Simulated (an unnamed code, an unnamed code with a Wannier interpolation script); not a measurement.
# G0W0 band structure of TiO2 (Anatase), part 2 of 3

Aim: the G0W0 bands of TiO2 (Anatase) along the symmetry lines, with the gap off the mesh.

unnamed code; PBE, Wannier functions and G0W0, plane waves, PAW. Known limits of the many-body steps: not at the basis limit.

So far. Step 2 (PBE bands): The gap is indirect, with the least direct gap 0.34 eV higher.

**3. Wannier functions (O:2p Ti:3d) on 6×6×6**

Localised functions give a small Hamiltonian that interpolates between mesh points at no cost.

This step: maximally localised Wannier functions, PBE, plane waves, PAW.

input.yaml reads:

```yaml
crystal:
  lattice:
    - [-1.8921, 1.8921, 4.7573]
    - [1.8921, -1.8921, 4.7573]
    - [1.8921, 1.8921, -4.7573]
  atoms:
    - { symbol: Ti, position: [0.0, 0.0, 0.0] }
    - { symbol: Ti, position: [0.75, 0.25, 0.5] }
    - { symbol: O, position: [0.2081, 0.2081, 0.0] }
    - { symbol: O, position: [0.9581, 0.4581, 0.5] }
    - { symbol: O, position: [0.5419, 0.0419, 0.5] }
    - { symbol: O, position: [0.7919, 0.7919, 0.0] }
kpoints:
  mp_grid: { grid: [6, 6, 6] }
hamiltonian:
  xc: pbe
scf:
  occupations: { method: fixed }
  n_extra_bands: 36
output:
  wannier:
    kmesh: [6, 6, 6]
    projections: [{ species: O, l: p, shell: 2 }, { species: Ti, l: d, shell: 3 }]
    minimise: true
    write_hr: true
    seedname: w
    conv_tol: 1.0e-07
    max_iter: 4000
    disentanglement:
      window: [2.46, 15.89]
      frozen_window: [2.46, 12.46]
      conv_tol: 1.0e-08
```

The run is started by

```bash
> dft run input.yaml --threads 3 --pin off --max-ram 64512MiB --backend cuda --events-out ev --progress --plain --runs-dir out --devices 1 --max-vram 24GiB  # rebuilt from the run's record
```

Numbers of over 12 decimals in the logs are rounded to 6 here.

Log:

```text
basis.fft_grid_basis auto: the FFT boxes are laid along the combinations [[1, 0, 1], [0, 1, 1], [0, 0, 1]] of the cell's own vectors, 3.784, 3.784 and 5.458 Å long. The dense box has 27×27×40 points. Along the cell's own vectors, as sized, it would have 40×40×40, 2.19 times as many. Of the 16 symmetry operations that the crystal satisfies within crystal.symmetry.tolerance (time reversal apart; of a slab, those that k [...]
[...]
GPUs: using 1 of 1 available (devices: 1).
[...]
GPU FFT provider: cuFFT
GPU libraries: cuBLAS 13.8.2, cuFFT 12.4.0, cuSOLVER 12.3.4
Crystal: 6 atoms, lattice volume = 68.125 Å³
Basis set: ecut = 420 eV, 1315 PW (Γ), FFT grids on a1+a3, a2+a3, a3
Bands: 60, of which v1, the nominal top of the filled ones, is band 24 counted from 1 (23 counted from 0)
Symmetry: 16 space group operations
[...]
k-points: 30 of 216
[...]
GPU buffer pool allocated for 29160 grid points (all kernels)
[...]
SCF iter   1: F=—  HF=-7277.469414 eV  |F-HF|=—  |Δ(HF+E_count)|=         —  Δρ=3.43e-3  dr2=3.13e-3  ethr=1.77e-3  ⟨swp⟩=4.0  Hψ=6293  notcnv=0  defer=943
[...]
SCF iter   7: F=-7277.471148 eV  HF=-7277.471148 eV  |F-HF|=8.79e-10  |Δ(HF+E_count)|=   6.89e-8  Δρ=1.20e-6  dr2=2.95e-10  ethr=9.81e-11  ⟨swp⟩=2.0  Hψ=5399  notcnv=0
SCF 1 converged in 7 iterations: F = -7277.471148 eV  dr2 = 2.95e-10
[...]
NSCF: frozen V_eff on 30 k-points, pencils in batches of 32, up to order 240
the band table was solved once the SCF had ended and its energy, with any forces and stress, was formed, with the checks that follow a solve (6381 applications of the Hamiltonian). They found nothing against the state; the energy, forces and stress were not computed again (output.eigenvalues in the input reference)
[...]
NSCF: frozen V_eff on 34 k-points
the Wannier pass solved 34 of the 216 points of its mesh, and has the states at the others by symmetry: states obtained by the crystal's operations at points that were solved too leave a residual of 1.84e-13 eV (read by the count's bands and the next), within 8.33e-6 eV
SCF converged after 7 iterations
Free energy (F): -7277.471148 eV
[...]
Internal energy: -7277.471148 eV  (E = F + TS)
E sigma→0 (E₀):  -7277.471148 eV
Fermi energy:    7.290137 eV
[...]
--- Band table (eV; the first three rows and the last of 30) ---
  k-point 0: bands = [... 20 lower, 6.5767, 6.5767, 6.8602, 6.8602, 9.4570, 10.1978, 11.3380, 11.3380, ... 32 higher]
  k-point 1: bands = [... 20 lower, 5.9961, 6.1682, 6.6813, 7.0711, 10.2979, 10.3997, 10.5941, 11.0349, ... 32 higher]
  k-point 2: bands = [... 20 lower, 5.2662, 6.3837, 6.7441, 7.2230, 10.4094, 10.6689, 10.8330, 11.1644, ... 32 higher]
  k-point 29: bands = [... 20 lower, 6.0736, 6.0736, 7.2096, 7.2096, 9.8144, 9.8144, 11.1182, 11.1182, ... 32 higher]
Wannier search: line search 1 of at most 4000: gauge-dependent spread (as the search counts it) 0.3206249 Å², largest recent change 4.0e-1 Å² and fall left 4.8e-5 Å² against conv_tol 1.0e-7 Å², 0 stops escaped
```

It took 12 s on 1 × NVIDIA H100 80GB HBM3 (shared by 3 runs) with 3 threads of AMD EPYC 7R13 (Zen 3), shared host; peak memory 1.1 GiB; 14 s of CPU time.

This step gave:

- gauge-invariant spread: 15.57 Å²
- diagonal spread: 0.003270 Å²
- off-diagonal spread: 0.3130 Å²
- total spread: 15.89 Å²
- least projectability: 0.5579
- localisation steps: 33
- disentanglement steps: 31
- r.m.s. interpolation error: 1.87e-4 eV
- r.m.s. error near the gap: 2.03e-4 eV

Near the gap the model misses directly solved bands by 0.2 meV r.m.s. and by 2 meV at most in the window tested. This tests the starting bands, not the corrections carried with them.

Wannier functions, by row:

```csv
function,x (Å),y (Å),z (Å),spread (Å²),nearest atom,distance (Å)
1,0,0,2.013,0.709,O3,0.033
2,0,0,1.973,0.679,O3,0.007
3,0,0,1.966,0.721,O3,0.014
4,0,1.892,4.391,0.709,O4,0.033
5,0,1.892,4.345,0.721,O4,0.014
6,0,1.892,4.352,0.679,O4,0.007
7,0,1.892,0.366,0.709,O5,0.033
8,0,1.892,0.406,0.679,O5,0.007
9,0,1.892,0.413,0.722,O5,0.014
10,0,0,7.502,0.709,O6,0.033
11,0,0,7.549,0.722,O6,0.014
12,0,0,7.542,0.679,O6,0.007
13,0,0,-0.018,0.799,Ti1,0.018
14,-0.001,0,0.039,0.734,Ti1,0.039
15,0,-0.039,-0.01,0.74,Ti1,0.04
16,0,0.039,-0.01,0.74,Ti1,0.04
17,0,0,0,0.713,Ti1,0
18,0,1.892,2.361,0.799,Ti2,0.018
19,0.039,1.892,2.368,0.74,Ti2,0.04
20,0,1.892,2.417,0.734,Ti2,0.039
21,-0.039,1.892,2.368,0.74,Ti2,0.04
22,0,1.892,2.379,0.713,Ti2,0
```

Frozen up to 5.12 eV; above it the model need not follow the bands. The electronic bands at the labelled points (eV, zero at the valence-band top):

```csv
point,band 21,band 22,band 23,band 24,band 25,band 26,band 27,band 28
Γ,-0.76,-0.76,-0.48,-0.48,2.12,2.86,4.00,4.00
halfway,-1.84,-0.96,-0.60,-0.25,2.99,3.14,3.52,3.74
X,-2.06,-2.06,-0.05,-0.05,3.36,3.36,3.83,3.83
halfway,-1.81,-1.81,-0.14,-0.14,3.43,3.43,3.77,3.77
P,-1.59,-1.59,-0.25,-0.25,3.58,3.58,3.62,3.62
halfway,-1.89,-0.97,-0.60,-0.36,3.16,3.29,3.69,3.72
N,-1.97,-0.96,-0.84,-0.64,3.25,3.56,3.58,3.68
halfway,-1.35,-0.80,-0.78,-0.52,2.97,3.24,3.34,3.61
Γ,-0.76,-0.76,-0.48,-0.48,2.12,2.86,4.00,4.00
halfway,-1.07,-1.07,-0.24,-0.24,2.22,2.75,3.84,3.84
M,-1.26,-1.26,-0.13,-0.13,2.48,2.48,3.78,3.78
halfway,-1.31,-0.71,-0.61,-0.56,2.74,3.21,3.42,3.55
S,-1.19,-0.94,-0.91,-0.82,3.22,3.49,3.59,3.63
jump to S0,-1.19,-0.94,-0.91,-0.82,3.22,3.49,3.59,3.63
halfway,-1.49,-0.92,-0.82,-0.57,3.13,3.32,3.34,3.64
Γ,-0.76,-0.76,-0.48,-0.48,2.12,2.86,4.00,4.00
jump to X,-2.06,-2.06,-0.05,-0.05,3.36,3.36,3.83,3.83
halfway,-2.02,-2.02,-0.06,-0.06,3.35,3.35,3.82,3.82
R,-1.91,-1.91,-0.09,-0.09,3.33,3.33,3.77,3.77
jump to G,-1.91,-1.91,-0.09,-0.09,3.33,3.33,3.77,3.77
halfway,-1.09,-1.09,-0.53,-0.53,3.06,3.06,3.55,3.55
M,-1.26,-1.26,-0.13,-0.13,2.48,2.48,3.78,3.78
```

The same for Kohn-Sham, solved directly:

```csv
point,band 21,band 22,band 23,band 24,band 25,band 26,band 27,band 28
Γ,-0.76,-0.76,-0.48,-0.48,2.12,2.86,4.00,4.00
X,-2.06,-2.06,-0.05,-0.05,3.36,3.36,3.83,3.83
P,-1.60,-1.60,-0.25,-0.25,3.58,3.58,3.62,3.62
N,-1.97,-0.96,-0.84,-0.64,3.25,3.56,3.58,3.68
Γ,-0.76,-0.76,-0.48,-0.48,2.12,2.86,4.00,4.00
M,-1.26,-1.26,-0.13,-0.13,2.48,2.48,3.78,3.78
S,-1.19,-0.94,-0.91,-0.82,3.22,3.49,3.58,3.63
S0,-1.19,-0.94,-0.91,-0.82,3.22,3.49,3.58,3.63
Γ,-0.76,-0.76,-0.48,-0.48,2.12,2.86,4.00,4.00
X,-2.06,-2.06,-0.05,-0.05,3.36,3.36,3.83,3.83
R,-1.91,-1.91,-0.09,-0.09,3.33,3.33,3.77,3.77
G,-1.91,-1.91,-0.09,-0.09,3.33,3.33,3.77,3.77
M,-1.26,-1.26,-0.13,-0.13,2.48,2.48,3.78,3.78
```

**4. G0W0 at every point of the mesh: 6×6×6 mesh, 284 empty bands, screening to 150 eV**

G0W0 replaces the xc potential by the self-energy, built once from these orbitals. Only a window of levels is corrected, while the sums run over the empty bands that the input names.

This step: G0W0 on PBE, plane waves, PAW.

input.yaml, the sections that differ from step 3:

```yaml
scf:
  occupations: { method: fixed }
gw:
  n_empty_bands: 284
  ecut_chi: 150.0
  qp_bands: [v12, c8]
  screening: { model: contour_deformation }
# crystal, kpoints, hamiltonian: as in step 3
# output: removed
```

Log:

```text
GPUs: using 1 of 1 available (devices: 1).
[...]
GPU FFT provider: cuFFT
GPU libraries: cuBLAS 13.8.2, cuFFT 12.4.0, cuSOLVER 12.3.4
Crystal: 6 atoms, lattice volume = 68.125 Å³
Basis set: ecut = 420 eV, 1315 PW (Γ)
Bands: 30, of which v1, the nominal top of the filled ones, is band 24 counted from 1 (23 counted from 0)
Symmetry: 16 space group operations
[...]
k-points: 30 of 216
[...]
GPU buffer pool allocated for 64000 grid points (all kernels)
[...]
SCF iter   1: F=—  HF=-7277.469444 eV  |F-HF|=—  |Δ(HF+E_count)|=         —  Δρ=3.44e-3  dr2=3.18e-3  ethr=1.77e-3  ⟨swp⟩=4.1  Hψ=3412  notcnv=0  defer=78
[...]
SCF iter   6: F=-7277.471112 eV  HF=-7277.471112 eV  |F-HF|=4.60e-9  |Δ(HF+E_count)|=   2.67e-6  Δρ=1.17e-5  dr2=5.25e-8  ethr=2.08e-10  ⟨swp⟩=7.8  Hψ=3764  notcnv=0
SCF 1 converged in 6 iterations: F = -7277.471112 eV  dr2 = 5.25e-8
[...]
G₀W₀ screening: q 1/30
[... further progress lines ...]
[...]
SCF converged after 6 iterations
Free energy (F): -7277.471112 eV
[...]
Internal energy: -7277.471112 eV  (E = F + TS)
E sigma→0 (E₀):  -7277.471112 eV
Fermi energy:    7.290149 eV
[...]
--- Band table (eV; the first three rows and the last of 30) ---
  k-point 0: bands = [... 20 lower, 6.5768, 6.5768, 6.8603, 6.8603, 9.4571, 10.1979, 11.3381, 11.3381, ... 2 higher]
  k-point 1: bands = [... 20 lower, 5.9961, 6.1682, 6.6813, 7.0711, 10.2981, 10.3998, 10.5942, 11.0350, ... 2 higher]
  k-point 2: bands = [... 20 lower, 5.2662, 6.3837, 6.7441, 7.2230, 10.4095, 10.6690, 10.8331, 11.1645, ... 2 higher]
  k-point 29: bands = [... 20 lower, 6.0736, 6.0736, 7.2097, 7.2097, 9.8146, 9.8146, 11.1183, 11.1183, ... 2 higher]
--- G₀W₀: contour deformation, 7 samples at zero and on the imaginary axis and 3 off it, 216 q-points, 284 empty bands' worth ---
  eigenvalues of the whole cell's RPA ε∞ on this k-mesh (on a slab, of 1 + 4πα/V) = 6.0104, 6.5650, 6.5650; static W/v taken at q = 0 is 0.155487
    ik  band        ε_KS         Σx   Σc(E_QP)       V_xc       Z   E_QP_lin       E_QP  E_QP is
     0    13      3.3862   -25.2381     5.2116   -19.7745  0.6378     3.1332     3.1342  root
     0    14      3.5157   -25.0175     4.8005   -19.8445  0.6661     3.1377     3.1431  root
     0    15      3.5157   -25.0175     4.8005   -19.8445  0.6661     3.1377     3.1431  root
     0    16      3.9109   -24.3500     5.2832   -18.5610  0.6616     3.3910     3.4051  root
     0    17      5.2559   -24.1989     4.9121   -18.8416  0.6769     4.8033     4.8107  root
     0    18      5.2559   -24.1989     4.9121   -18.8416  0.6769     4.8033     4.8107  root
     0    19      5.3105   -25.5726     5.0837   -20.0247  0.6917     4.8399     4.8463  root
     0    20      6.5653   -26.0713     4.4008   -21.3412  0.7132     6.2338     6.2360  root
     0    21      6.5768   -26.3110     4.0437   -21.9793  0.7214     6.2874     6.2889  root
     0    22      6.5768   -26.3110     4.0437   -21.9793  0.7214     6.2874     6.2889  root
     0    23      6.8603   -25.3206     4.6402   -20.3244  0.7005     6.5013     6.5042  root
     0    24      6.8603   -25.3206     4.6402   -20.3244  0.7005     6.5013     6.5042  root
     0    25      9.4571   -13.0752    -6.5812   -20.7917  0.7302    10.6174    10.5924  root
     0    26     10.1979   -13.4563    -7.4433   -22.1402  0.7095    11.4767    11.4385  root
[...]
29    28     11.1183   -13.6971    -8.1139   -23.0675  0.6887    12.4240    12.3748  root
    29    29     11.5990   -15.0564    -6.6700   -22.8206  0.6894    12.7312    12.6932  root
    29    30     11.5990   -15.0564    -6.6700   -22.8206  0.6894    12.7312    12.6932  root
    29    31     12.3030   -16.4589    -7.1126   -24.9897  0.7075    13.7797    13.7213  root
    29    32     12.3030   -16.4589    -7.1126   -24.9897  0.7075    13.7797    13.7213  root
```

Elapsed: 92 s, on 1 × NVIDIA H100 80GB HBM3 (shared by 3 runs) with 3 threads; peak memory 1.7 GiB; 2.9 min of CPU time.

Numbers from this step:

```yaml
bands_summed: 308
rpa_eps_infinity_on_this_mesh_eigenvalues: 6.010, 6.565, 6.565
plane_waves_in_the_screening_matrix: 293
q_points_in_the_mesh: 216
g0w0_gap_on_the_mesh: 3.621 eV
k_of_the_valence_top: 0, 0, -0.5
k_of_the_conduction_bottom: 0, 0, 0
starting_gap_on_the_mesh: 2.167 eV
z_at_the_valence_top: 0.7077
z_at_the_conduction_bottom: 0.7302
least_direct_g0w0_gap_on_the_computed_points: 3.954 eV
```

The gap on the mesh goes from 2.17 eV to 3.62 eV, a correction of +1.45 eV. Between the two edge states, bare exchange in place of the xc potential would open the gap by 12.59 eV, and correlation takes back 11.13 eV. The start differs from the 2.12 eV found before because this mesh misses an edge.

**5. Interpolating the corrections**

A script adds the corrections, carried to the Wannier functions and back, to the PBE levels, along the path and on a 18×18×18 mesh.

- G0W0 gap over the zone: 3.571 eV
- conduction bottom at: Γ
- starting gap over the zone: 2.119 eV
- least direct G0W0 gap: 3.936 eV
- G0W0 gap on the mesh: 3.621 eV
- valence width, start: 4.730 eV
- valence width, G0W0: 4.806 eV
- gap by a rigid shift: 3.573 eV

Levels solved directly plus the interpolated quasiparticle correction. Limits: finite bands, cutoff and mesh. The quasiparticle bands at the labelled points (eV, zero at the valence-band top of each set):

```csv
point,band 21,band 22,band 23,band 24,band 25,band 26,band 27,band 28
Γ,-0.73,-0.73,-0.52,-0.52,3.57,4.42,5.47,5.47
halfway,-1.87,-1.00,-0.67,-0.28,4.56,4.73,5.05,5.26
X,-2.16,-2.16,-0.05,-0.05,4.93,4.93,5.37,5.37
halfway,-1.89,-1.89,-0.13,-0.13,5.00,5.00,5.30,5.30
P,-1.67,-1.67,-0.24,-0.24,5.13,5.13,5.17,5.17
halfway,-1.98,-1.01,-0.63,-0.37,4.73,4.85,5.23,5.25
N,-2.00,-1.06,-0.87,-0.70,4.76,5.04,5.13,5.26
halfway,-1.36,-0.87,-0.78,-0.57,4.46,4.73,4.92,5.18
Γ,-0.73,-0.73,-0.52,-0.52,3.57,4.42,5.47,5.47
halfway,-1.11,-1.11,-0.25,-0.25,3.69,4.29,5.39,5.39
M,-1.34,-1.34,-0.13,-0.13,3.98,3.98,5.35,5.35
halfway,-1.45,-0.77,-0.65,-0.55,4.21,4.70,4.98,5.14
S,-1.30,-1.02,-1.00,-0.86,4.70,5.01,5.12,5.23
jump to S0,-1.30,-1.02,-1.00,-0.86,4.70,5.01,5.12,5.23
halfway,-1.50,-1.01,-0.83,-0.63,4.68,4.76,4.94,5.20
Γ,-0.73,-0.73,-0.52,-0.52,3.57,4.42,5.47,5.47
jump to X,-2.16,-2.16,-0.05,-0.05,4.93,4.93,5.37,5.37
halfway,-2.11,-2.11,-0.06,-0.06,4.92,4.92,5.35,5.35
R,-1.99,-1.99,-0.09,-0.09,4.89,4.89,5.32,5.32
jump to G,-1.99,-1.99,-0.09,-0.09,4.89,4.89,5.32,5.32
halfway,-1.16,-1.16,-0.56,-0.56,4.57,4.57,5.14,5.14
M,-1.34,-1.34,-0.13,-0.13,3.98,3.98,5.35,5.35
```

The same for PBE:

(Unchanged from step 3.)

The density of states has structure finer than the step of the table below, so its rows give means over 0.5 eV, whole bins alone (the curve runs from -6 to 6.5 eV). Peaks (eV: height): G0W0 -3.70: 9.29, -2.20: 6.07, -0.80: 6.94, 5.20: 13.0; PBE -4.60: 6.01, -3.70: 8.19, -2.10: 5.91, -0.70: 7.28, 3.70: 11.7.

Wannier model on a dense mesh, Gaussian width 0.15 eV. Limits: finite bands, cutoff and mesh. Density of states against energy, zero at the valence-band top of each set; means over each step; values in states/eV/cell:

```csv
energy (eV),G0W0,PBE
-5.5,0,0
-5.0,0.698,0.513
-4.5,4.81,4.90
-4.0,6.41,6.06
-3.5,6.02,6.24
-3.0,4.12,3.88
-2.5,5.02,4.71
-2.0,4.95,5.11
-1.5,4.11,4.13
-1.0,5.60,5.52
-0.5,5.15,5.73
0.0,1.11,1.21
0.5,0.00136,0.00137
1.0,0,0
1.5,0,0
2.0,0,0.0400
2.5,0,0.557
3.0,2.0e-5,4.66
3.5,0.0562,9.33
4.0,0.568,5.30
4.5,3.91,3.58
5.0,9.10,1.02
5.5,6.42,2.41
6.0,3.48,3.45
```

Corrections by starting level (eV, on the run's own energy scale, so only their differences matter):

```csv
start,correction
-4.68,−0.39
-4.19,−0.34
-3.69,−0.32
-3.39,−0.34
-2.72,−0.36
-2.03,−0.44
-1.52,−0.40
-0.92,−0.42
-0.67,−0.37
-0.14,−0.31
2.17,+1.14
3.21,+1.23
3.60,+1.16
3.83,+1.19
4.33,+1.13
5.35,+1.36
6.62,+1.25
```

(Continued in part 3 of 3.)

[Paths, hosts, dates, memory and timing lines, banners, echoed tables and standing remarks are left out of the program output.]

[Logs are printed without paths, hosts, clocks, repeated set-up lines and the standing remarks that a program may print on its own settings, such as how far it seeks lower states.]

[Runs of the session that timed out or met a known fault of the program may be left out.]

[Hosts, paths, dates, database ids (printed as entryN), source tags and the programs' standing remarks are cut or masked in the printed files.]
